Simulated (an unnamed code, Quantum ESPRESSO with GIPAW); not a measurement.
# Working through the 35Cl shielding tensor of Na3ScCl6

A GIPAW calculation (PBEsol, plane-wave PAW, Quantum ESPRESSO with GIPAW in a patched development version; no macroscopic shape term) gives this shielding tensor, in ppm and Cartesian axes, for one Cl site of Na3ScCl6 (atom 2; bound to ScNa5; site symmetry 4mm):

```
    526.66        0.00        0.00
      0.00      526.66        0.00
      0.00        0.00      874.78
```

The cell is the Fm-3m form of a database entry, atoms relaxed, static and at 0 K.

**Task.** Find the isotropic shielding, the principal values, span and skew, and the reduced anisotropy and asymmetry.

1. The isotropic value is a third of the trace: (526.66 + 526.66 + 874.78) / 3 = 642.7 ppm.

2. Line positions depend to first order on the symmetric part alone, (σ + σᵀ)/2, which here differs from the tensor by rounding at most. Less the isotropic value it is

```
   -116.04        0.00        0.00
      0.00     -116.04        0.00
      0.00        0.00      232.08
```

3. For this traceless matrix D, let p = tr(D²)/6 = 13465 and q = det(D)/2 = 1562511. With φ = arccos(q / p^(3/2)) / 3 = 0.00°, the eigenvalues are 2√p cos(φ + 120°·m): 232.1, -116.0 and -116.0. So σ11 = 526.7, σ22 = 526.7 and σ33 = 874.8 ppm.

4. Span Ω = σ33 − σ11 = 348.1 ppm. Skew κ = 3(σ_iso − σ22)/Ω = 1.00.

5. In the Haeberlen order, zz is the value farthest from σ_iso (874.8), yy the nearest (526.7). The reduced anisotropy is σ_zz − σ_iso = 232.1 ppm and η = (σ_yy − σ_xx)/(σ_zz − σ_iso) = 0.00. η = 0 and κ = ±1 follow from the axis through the site.

6. From the shielding alone, a static powder pattern of a rigid site is 348.1 ppm wide, with its peak 348.1 ppm from the most shielded edge; the quadrupolar coupling of this nucleus reshapes it and can swamp it.

Measured cost of this study's runs, whether or not they are used above (PBEsol, Na3ScCl6, 10 atoms, k-mesh 3×3×3, cutoff 75 Ry), all on 4 MPI ranks of Arm Neoverse V1, shared host:

| program | run | wall time |
| --- | --- | --- |
| Quantum ESPRESSO's pw.x | SCF | 2 min |
| Quantum ESPRESSO's gipaw.x | NMR shieldings | 17 min |

Each time is that of one step. Some steps read the files of earlier runs, which need not all be listed here.

[Banner, clock, file and message-heading lines were taken out of the pw.x and gipaw.x logs.]

[Logs are printed without paths, hosts, clocks, repeated set-up lines and the standing remarks that a program may print on its own settings, such as how far it seeks lower states.]

[Hosts, paths, dates, database ids (printed as entryN), source tags and the programs' standing remarks are cut or masked in the printed files.]

[This study's Quantum ESPRESSO runs used a patched development version (8.0dev).]
